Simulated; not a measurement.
# S_i (6-fold void) (−2) in a 54-atom cell of ZnS (F-43m), part 2 of 2

One charge state (−2) of a self-interstitial in ZnS (F-43m), run in a cell of 54 host atoms with 1 S put in.

Plane-wave PAW DFT, r2SCAN and PBEsol; relaxation and single points of a defect supercell at fixed charge in a uniform background.

So far: The structure; Relaxing the atoms, r2SCAN.

## Step 3: Levels and charges at this geometry

Level of this step: plane-wave PAW DFT, r2SCAN; single point of a charged defect supercell on the structure relaxed with r2SCAN; PAW set soft_1.

The relaxed structure is kept and the sampling changed to a 2×2×2 shifted mesh. This run also reports how far each state near the gap is spread.

The sampling is now a 2×2×2 shifted mesh.

Contents of qm2.point/input.yaml:

```yaml
crystal:
  checkpoint: "../qm2.relax.run"
  host: checkpoint
total_charge: -2
basis:
  ecutwfc: 500
  xc_grid: 2
hamiltonian:
  xc: r2scan
  pseudopotentials: { kind: paw, paw: { folder: soft_1 } }
kpoints:
  mp_grid: { grid: [2, 2, 2], shift: [0.5, 0.5, 0.5] }
scf:
  occupations: { method: fermi_dirac, width: 0.01 }
  max_iter: 60
output:
  forces: true
  eigenvalues: true
  charged_corrections:
    epsilon: 6.09
    static_epsilon: 9.21
    defect_position: [0.125, 0.291667, 0.791667]
  eigenstates: { localisation: true }
  populations: true
  band_densities: [{ bands: [v1, v1] }, { bands: [c1, c1] }]
  write_density: true
  write_potential: true
  volumetric_format: npy
checkpoint:
  read: "../qm2.relax.run"
  write: "../qm2.point.run"
  compress: false
  write_wavefunctions: false
  write_every: 100000
```

Run with:

```bash
$ dft run input.yaml --threads 8 --pin off --max-ram 15073MiB --backend cpu --events-out ev --progress --plain --runs-dir out
```

Numbers of over 12 decimals in the logs are rounded to 6 here.

Log:

```text
[...]
crystal.checkpoint: the structure is that of <dir>, a `relax` run, at its step 12: its result, under r2scan at a charge of -2 e; 55 atoms read, 0 with a starting moment; crystal.structure_sha256 for this input is
[...]
Crystal: 55 atoms, lattice volume = 1057.178 Å³
Basis set: ecut = 500 eV, 26813 PW (Γ), exchange–correlation on 180×180×180 points (8 copies of the dense FFT grid, shifted against one another)
Bands: 302, of which v1, the nominal top of the filled ones, is band 247 counted from 1 (246 counted from 0)
Symmetry: 1 space group operations
[...]
k-points: 4 of 8 (time reversal used)
[...]
Stability of the state it starts from, as read at its close in the unpolarized treatment: not read negative (Ritz values of 1 − χ₀K, real part plus size of imaginary part, from 0.97 to 1.0, by its mixing steps under no symmetry)
[...]
SCF iter   9: F=-115189.980827 eV  HF=-115189.980827 eV  |F-HF|=3.83e-9  |Δ(HF+E_count)|=   1.33e-8  Δρ=1.10e-6  dr2=1.37e-8  dr2_τ=4.64e-10  ethr=2.02e-11  ⟨swp⟩=22.0  Hψ=12187  notcnv=0
SCF 1 converged in 9 iterations: F = -115189.980827 eV  dr2 = 1.37e-8
[...]
SCF converged after 9 iterations
Free energy (F): -115189.980827 eV
[...]
Internal energy: -115189.980827 eV  (E = F + TS)
E sigma→0 (E₀):  -115189.980827 eV
Fermi energy:    7.996024 eV
[...]
--- Forces (eV/Å), atoms counted from 1 ---
  atom   1  Zn     0.00236846     0.02288346     0.02818984
  atom   2  S     -0.03023656    -0.02286806    -0.01503897
  [... 1 atom left out ...]
  atom   4  S     -0.03791498    -0.03685743    -0.04833029
  [... 1 atom left out ...]
  atom   6  S      0.04222893    -0.01096325     0.04006461
  atom   7  Zn     0.00339801     0.01597597     0.07241727
  [... 3 atoms left out ...]
  atom  11  Zn     0.04733172     0.06445954     0.04732864
  [... 5 atoms left out ...]
  atom  17  Zn     0.00249021     0.07789352     0.00529482
  atom  18  S     -0.03021911    -0.04216292    -0.03057892
  [... 4 atoms left out ...]
  atom  23  Zn     0.02652968     0.02402114     0.00277758
  [... 5 atoms left out ...]
  atom  29  Zn     0.07017823     0.01587359     0.00238800
  [... 12 atoms left out ...]
  atom  42  S     -0.04704821    -0.04027128    -0.03892975
  [... 12 atoms left out ...]
  atom  55  S     -0.03164398    -0.04634329    -0.03406799
  max |Σ_I F_I| component: 1.45e-3 eV/Å
--- Charged-cell corrections in eV (Makov–Payne, q = -2.000 e, ε = 6.090 of the electrons, 9.210 with the ions) ---
[...]
E_corr1          = +1.340772  (monopole, q²α_M/2εL)
  F Makov-Payne    = n/a  (the rows are of the electrons' constant alone; dft place-levels tells what screens the charge)
[...]
--- Band table (eV) ---
[...]
[... further k-points left out ...]
--- Löwdin populations: 55 sites ---
  site symbol       q [e]
     0     Zn     10.6723
     1      S      7.1500
  [... 1 atom left out ...]
     3      S      7.1846
  [... 1 atom left out ...]
     5      S      7.1861
     6     Zn     10.6782
  [... 3 atoms left out ...]
    10     Zn     10.6797
  [... 5 atoms left out ...]
    16     Zn     10.6786
    17      S      7.1436
  [... 4 atoms left out ...]
    22     Zn     10.6723
  [... 5 atoms left out ...]
    28     Zn     10.6781
  [... 12 atoms left out ...]
    41      S      7.1846
  [... 12 atoms left out ...]
    54      S      7.1178
  spilling = 0.011106 (of n_electrons = 494.000000)
--- Band densities, each state counted as filled ---
  window                                       electrons  max residual (eV)  cut levels
  bands: [v1, v1]                               2.000000             3.0e-9           1
  bands: [c1, c1]                               2.000000             1.1e-4           0
```

The job ended after 2.1 min (8 threads of Arm Neoverse V1, shared host; peak memory 7.3 GiB; 16 min of CPU time).

Under r2SCAN at a 2×2×2 shifted mesh the largest force component on this structure is 0.10 eV/Å.

States next to the filling edge at the first k-point, on the run's own zero (eigenstates.tsv). The participation number counts the atoms that a state is spread over, of 55; bands count from 0.

```
spin  band  energy (eV)  occupation  participation  largest share on  share
both   241        5.407        2.00           25.2                S4   0.09
both   242        5.778        2.00           32.3               S48   0.07
both   243        5.781        2.00           32.0                S6   0.08
both   244        6.742        2.00            7.3               S55   0.32
both   245        6.988        2.00            7.7               S55   0.30
both   246        6.989        2.00            7.8               S55   0.30
both   247        8.892        0.00           49.4              Zn51   0.03
both   248        9.575        0.00           44.7              Zn39   0.04
both   249        9.766        0.00           38.8              Zn39   0.06
both   250        9.873        0.00           41.8              Zn51   0.04
both   251        9.873        0.00           41.9              Zn37   0.04
```

Under r2SCAN at the first k-point of a 2×2×2 shifted mesh, the highest filled state is spread over 8 of 55 atoms, and the lowest empty one, 1.90 eV above it, is spread over 49 of 55 atoms.

Valence electrons by atom (Löwdin), nearest atoms first, with the excess over far atoms of the same element, which can also hold differences between inequivalent host sites (the log counts sites from 0):

```csv
atom,distance from the centre (Å),electrons,excess
S55,1.16,7.118,-0.029
Zn11,2.14,10.680,0.002
Zn29,2.17,10.678,0.000
Zn7,2.17,10.678,0.000
S6,2.49,7.186,0.039
S4,2.50,7.185,0.037
S42,2.50,7.185,0.037
Zn17,3.41,10.679,0.001
```

Smooth density of the highest filled band in the ac plane at fractional y = 0.292, through the centre, with atoms of S and Zn within 0.45 Å of it.

Ten steps, logarithmic in the rise over the least value, from '_' (0.00 × 1e-2 Å⁻³) to '@' (4.88 × 1e-2 Å⁻³), each cell a mean:
```
++**==::++##%%**--------::....::::::::......::::------++****==--
--====--==##@@@@%%==----::....::----::--::....::::----**%%%%##==
::==**++====%%@@@@%%++--::......----..::--::......::==##@@@@%%**
::++**##**====##%%%%**==::..__....::..__::::........--++##%%%%++
--**##%%####++--==++++==::..______....____......____..--==++++--
==**##%%%%##**++--::::::....__________________________........--
##****####****++====**==______________________________________==
%%%%++==----------==####**--........______....______..::::..--##
**==--::--++****++----==**++..::----..______________..--====--==
::..__::++##@@@@%%**--....::..::====::..................==++++--
::____::==##%%@@@@##++--..____..--==--..............::::..--++==
::..__..::==**##**++++--::..____..::::..............::::::..::--
________..::::------====--..______________..............::....__
__________....::::--------::..______________..................__
________........::::----::..........____________............____
..______..::::::....--++--....::--::..____....____..........____
__________..----::....::::....--====::______________........____
____________..::--::..______..--====::......__________........__
________..::::::::::..________..::::::====::..______..::--==--::
..________..::------::..__________..--==++--::..______..--====--
..__________....::::....____________..------::..________....::..
::________............________________................____..::==
**::__..::::::::::::----..______________::--::::----::::..__::**
%%**--::==++==------==++--..__......____..====::--======--::..==
```
Columns run along a (11.4 Å), rows up along c (11.4 Å). Atoms in or near the plane, at fractional coordinates: S at (0.25, 0.25), Zn at (0.00, 0.99), Zn at (0.00, 0.34), Zn at (0.00, 0.67), S at (0.58, 0.25), S at (0.58, 0.59), S at (0.58, 0.92), Zn at (0.34, 0.00), Zn at (0.34, 0.33), Zn at (0.33, 0.67), S at (0.92, 0.25), S at (0.92, 0.59), Zn at (0.66, 0.00), Zn at (0.67, 0.34) and more.

Smooth density of the lowest empty band in the ac plane at fractional y = 0.292, through the centre, with atoms of S and Zn within 0.45 Å of it.

Ten steps, logarithmic in the rise over the least value, from '0' (0.07 × 1e-3 Å⁻³) to '9' (8.97 × 1e-3 Å⁻³), each cell a mean:
```
33432465433455436765454443455433
23321578653455347888634543467763
20100478864344327899852444357875
30010146664334323688852344335665
10122101222344443334543444443332
21112100234555555566666655555543
33210001344566555577767765555664
54311221234666555556777666665566
65422566424566547876566665788645
56542578753566547998646764699875
55543467764355557999854665389998
65554345665334555799853566447898
65554433344334455566534566654355
66654444444444345667666666666666
67764324544454212577767765446776
76764443355665334446766664344566
76664688645666458875567764688756
67763799865777648998657775799985
56653589875688766789854666699997
55553257875578876578862355567777
55554323444678888755541234555444
66554444445678888887544334455666
66654344556677777787665543345666
65553334444766655667675444433455
```
Columns run along a (11.4 Å), rows up along c (11.4 Å). Atoms in or near the plane, at fractional coordinates: S at (0.25, 0.25), Zn at (0.00, 0.99), Zn at (0.00, 0.34), Zn at (0.00, 0.67), S at (0.58, 0.25), S at (0.58, 0.59), S at (0.58, 0.92), Zn at (0.34, 0.00), Zn at (0.34, 0.33), Zn at (0.33, 0.67), S at (0.92, 0.25), S at (0.92, 0.59), Zn at (0.66, 0.00), Zn at (0.67, 0.34) and more.

Valence density in the ac plane at fractional y = 0.292, through the centre, with atoms of S and Zn within 0.45 Å of it. It is the smooth field of the valence electrons, not physical close to the nuclei.

Ten steps, logarithmic in the rise over the least value, from '_' (0 e/Å³) to '@' (10 e/Å³), each cell a mean:
```
**##++------==========****==--============++**++============--==
------::::--==++++==----------==++++++++==----------==++++====--
::::::::::::--==++====::......::==++++++==--::....::--==++++==--
::..::::::..::--====--::..____..::====++==--::______..--======--
::..::::::::..::::----::..________::--====--::________..::----::
--::::::::::::::::----::..__________::--==--::..________..::--==
##++--::::::::::--++##**--..........::--++##**--..........::--**
%%%%++--::::::::::++%%@@**--::::----::--++@@@@**--::::----::--++
++**++--::----------++****==--============++##**==--==========--
--::::::----========------::--==++++++++==----------==++++++++==
--......::--==++++==--::......::==++++++==--::......--==++++++==
--..______::--==++++==::..____..::====++==--::..____..::==++++==
::..________..--======::..________::----==--::________..::------
--::..________..----==--::________..::--==--::..________..::--==
##++::..........--==****==::........::--**##**--..........::==##
@@%%++--::::--::--==%%@@##==::::----::--++@@@@**--::::--::::==##
**##++----========--++####++--============++##**==--========--==
----------==++++++==----------==++++++++==----------==++++++++==
--......::--++++++++==::......::==++++++==--::....::--==++++++==
--..______::--==++++==::..____..::--==++==--::______..--==++++==
::..________..::--==--::..________::--====--::________..::--==--
--::..________..::--==--::________..::--==--::..________..::----
**==::..........--++####==::........::==**%%**--::........::==**
@@%%++::::::------==%%@@%%==::::::::::--**@@@@++--------::::==**
```
Columns run along a (11.4 Å), rows up along c (11.4 Å). Atoms in or near the plane, at fractional coordinates: S at (0.25, 0.25), Zn at (0.00, 0.99), Zn at (0.00, 0.34), Zn at (0.00, 0.67), S at (0.58, 0.25), S at (0.58, 0.59), S at (0.58, 0.92), Zn at (0.34, 0.00), Zn at (0.34, 0.33), Zn at (0.33, 0.67), S at (0.92, 0.25), S at (0.92, 0.59), Zn at (0.66, 0.00), Zn at (0.67, 0.34) and more.

## Step 4: Levels and charges at this geometry, PBEsol

PBEsol on the same structure is run to see how far the result rests on the functional, though not on the errors that semilocal functionals share. This run also reports how far each state near the gap is spread.

qm2.pbesol/input.yaml, as its differences from qm2.point/input.yaml of step 3:

```diff
@@ -5,7 +5,7 @@
 basis:
-  ecutwfc: 500
+  ecutwfc: 420
   xc_grid: 2
 hamiltonian:
-  xc: r2scan
-  pseudopotentials: { kind: paw, paw: { folder: soft_1 } }
+  xc: pbesol
+  pseudopotentials: { kind: paw, paw: { folder: soft_1 }, xc_functional: pbe }
 kpoints:
@@ -29,4 +29,3 @@
 checkpoint:
-  read: "../qm2.relax.run"
-  write: "../qm2.point.run"
+  write: "../qm2.pbesol.run"
   compress: false
```

Log:

```text
[...]
Crystal: 55 atoms, lattice volume = 1057.178 Å³
Basis set: ecut = 420 eV, 20539 PW (Γ), exchange–correlation on 160×160×160 points (8 copies of the dense FFT grid, shifted against one another)
Bands: 302, of which v1, the nominal top of the filled ones, is band 247 counted from 1 (246 counted from 0)
Symmetry: 1 space group operations
[...]
k-points: 4 of 8 (time reversal used)
[...]
SCF iter   1: F=—  HF=-113389.146837 eV  |F-HF|=—  |Δ(HF+E_count)|=         —  Δρ=2.90e-2  dr2=7.47e0  ethr=3.10e-3  ⟨swp⟩=6.8  Hψ=5729  notcnv=0  defer=120
[...]
SCF iter  11: F=-113387.249173 eV  HF=-113387.249173 eV  |F-HF|=8.94e-8  |Δ(HF+E_count)|=   6.87e-8  Δρ=3.10e-6  dr2=5.60e-8  ethr=2.02e-11  ⟨swp⟩=22.0  Hψ=12404  notcnv=0
SCF 1 converged in 11 iterations: F = -113387.249173 eV  dr2 = 5.60e-8
[...]
SCF converged after 11 iterations
[...]
max |Σ_I F_I| component: 7.60e-6 eV/Å
[...]
E_corr1          = +1.340772  (monopole, q²α_M/2εL)
[...]
--- Band table (eV) ---
[...]
[... further k-points left out ...]
--- Löwdin populations: 55 sites ---
  site symbol       q [e]
     0     Zn     10.7067
     1      S      7.1008
  [... 1 atom left out ...]
     3      S      7.1334
  [... 1 atom left out ...]
     5      S      7.1346
     6     Zn     10.7198
  [... 3 atoms left out ...]
    10     Zn     10.7214
  [... 5 atoms left out ...]
    16     Zn     10.7202
    17      S      7.0929
  [... 4 atoms left out ...]
    22     Zn     10.7067
  [... 5 atoms left out ...]
    28     Zn     10.7197
  [... 12 atoms left out ...]
    41      S      7.1334
  [... 12 atoms left out ...]
    54      S      7.0579
  spilling = 0.011993 (of n_electrons = 494.000000)
--- Band densities, each state counted as filled ---
  window                                       electrons  max residual (eV)  cut levels
  bands: [v1, v1]                               2.000000             3.3e-9           1
  bands: [c1, c1]                               2.000000             2.3e-4           0
[key lines of the parts left out:]
Free energy (F): -113387.249173 eV
Fermi energy:    7.795930 eV
```

The job ended after 83 s (8 threads; peak memory 5.5 GiB; 10 min of CPU time).

Under PBEsol at a 2×2×2 shifted mesh the largest force component on this structure is 0.16 eV/Å, so it isn't at rest in these settings.

Under PBEsol at the first k-point of a 2×2×2 shifted mesh, the highest filled state is spread over 8 of 55 atoms, and the lowest empty one, 1.40 eV above it, is spread over 50 of 55 atoms.

Smooth density of the highest filled band in the ac plane at fractional y = 0.292, through the centre, with atoms of S and Zn within 0.45 Å of it.

Values in units of 1e-2 Å⁻³, 13 rows by 16 columns, each cell a mean:
```
0.5 0.2 0.9 2.6 0.6 0.2 0.1 0.1 0.2 0.1 0.1 0.1 0.2 0.5 1.8 0.5
0.3 0.8 0.4 2.7 3.2 0.5 0.1 0.0 0.2 0.1 0.2 0.1 0.1 0.8 3.7 1.7
0.5 1.8 1.5 0.5 0.6 0.4 0.1 0.0 0.0 0.0 0.0 0.0 0.0 0.1 0.5 0.4
1.2 1.1 1.1 0.6 0.3 0.7 0.1 0.0 0.0 0.0 0.0 0.0 0.0 0.0 0.0 0.2
1.2 0.2 0.4 1.0 0.4 0.6 0.6 0.1 0.2 0.0 0.0 0.0 0.0 0.1 0.4 0.4
0.1 0.1 0.9 3.8 2.2 0.3 0.0 0.0 0.3 0.1 0.0 0.0 0.1 0.1 0.3 0.5
0.0 0.0 0.1 0.6 0.4 0.3 0.1 0.0 0.0 0.0 0.0 0.0 0.0 0.1 0.1 0.1
0.0 0.0 0.0 0.1 0.1 0.2 0.1 0.0 0.0 0.0 0.0 0.0 0.0 0.0 0.0 0.0
0.0 0.0 0.1 0.1 0.1 0.3 0.1 0.1 0.2 0.1 0.0 0.0 0.0 0.1 0.0 0.0
0.0 0.0 0.0 0.1 0.1 0.0 0.0 0.1 0.4 0.1 0.1 0.0 0.0 0.1 0.1 0.0
0.0 0.0 0.0 0.2 0.2 0.1 0.0 0.0 0.1 0.3 0.4 0.1 0.0 0.1 0.3 0.2
0.1 0.0 0.0 0.0 0.1 0.0 0.0 0.0 0.0 0.0 0.1 0.1 0.0 0.0 0.0 0.2
1.0 0.1 0.2 0.2 0.1 0.3 0.1 0.0 0.0 0.0 0.2 0.2 0.2 0.2 0.1 0.4
```
Columns run along a (11.4 Å), rows up along c (11.4 Å). Atoms in or near the plane, at fractional coordinates: S at (0.25, 0.25), Zn at (0.00, 0.99), Zn at (0.00, 0.34), Zn at (0.00, 0.67), S at (0.58, 0.25), S at (0.58, 0.59), S at (0.58, 0.92), Zn at (0.34, 0.00), Zn at (0.34, 0.33), Zn at (0.33, 0.67), S at (0.92, 0.25), S at (0.92, 0.59), Zn at (0.66, 0.00), Zn at (0.67, 0.34) and more.

From the caveats of place-levels on the r2SCAN run of this state at a 2×2×2 shifted mesh, each cut to its opening words:

- charge −2: it parts from the run at its places by a charge that spreads by about 1.7 Å along one vector (1.6 Å or more is wide), by its potential at epsilon 6.09, taken [...]

## Step 5: Results

```yaml
charge: −2
total_moment: none, the run has no spin polarisation
energy_gained_in_the_first_finished_relaxation_of_this_state_as_set_up: 6.46 eV, from the start as set up
largest_displacement_from_the_places_given_at_the_start_r2scan: 1.16 Å
neighbours_of_s55_r2scan: Zn 2.26, Zn 2.26, Zn 2.26, Zn 2.26, S 2.97, S 2.97, S 2.97, S 3.00, S 3.00, S 3.00 Å
highest_filled_state_at_the_first_k_point_r2scan_2x2x2_shifted_mesh: spread over 8 of 55 atoms
lowest_empty_state_at_the_first_k_point_r2scan_2x2x2_shifted_mesh: 1.90 eV above it, spread over 49 of 55 atoms
highest_filled_state_at_the_first_k_point_pbesol_2x2x2_shifted_mesh: spread over 8 of 55 atoms
lowest_empty_state_at_the_first_k_point_pbesol_2x2x2_shifted_mesh: 1.40 eV above it, spread over 50 of 55 atoms
```

What this shows: At charge −2 the cell relaxes by 6.46 eV from its start (a figure that depends in part on that start) in its first finished relaxation; after the last one (r2SCAN) atoms stand up to 1.16 Å from the places given at the start; at the first k-point (r2SCAN, 2×2×2 shifted mesh) the highest filled state is spread over 8 of 55 atoms and the lowest empty one lies 1.90 eV above it. place-levels (r2SCAN) holds charge −2 at 0 μB, and puts (−1/−2) at 2.29 eV (no change of the lowest state) above the valence top, with a gap of 2.70 eV. The energy fell by 6.455 eV from the randomly displaced start; against the sites as typed, S55 ends farthest off, by 1.16 Å, once the mean shift is taken out. S55 ends 1.16 Å from where it was put, so the defect's name tells the start alone. Against a neutral run at the same places, place-levels reads the difference in charge as wide (1.65 Å where it is widest against the cell, wide from 1.62 Å); the carrier so read can be that of either run. Keep in mind (r2SCAN results): r2SCAN makes the gap too small and tends to spread out bound carriers.

[Logs are printed without paths, hosts, clocks, repeated set-up lines and the standing remarks that a program may print on its own settings, such as how far it seeks lower states.]

[Hosts, paths, dates, database ids (printed as entryN), source tags and the programs' standing remarks are cut or masked in the printed files.]

[A defect's name tells the site on which it was built; relaxed atoms can leave that site.]

[For some hosts the program warned that the k-mesh of the response run may be too coarse for force constants and the static dielectric constant; such warnings are not shown here.]
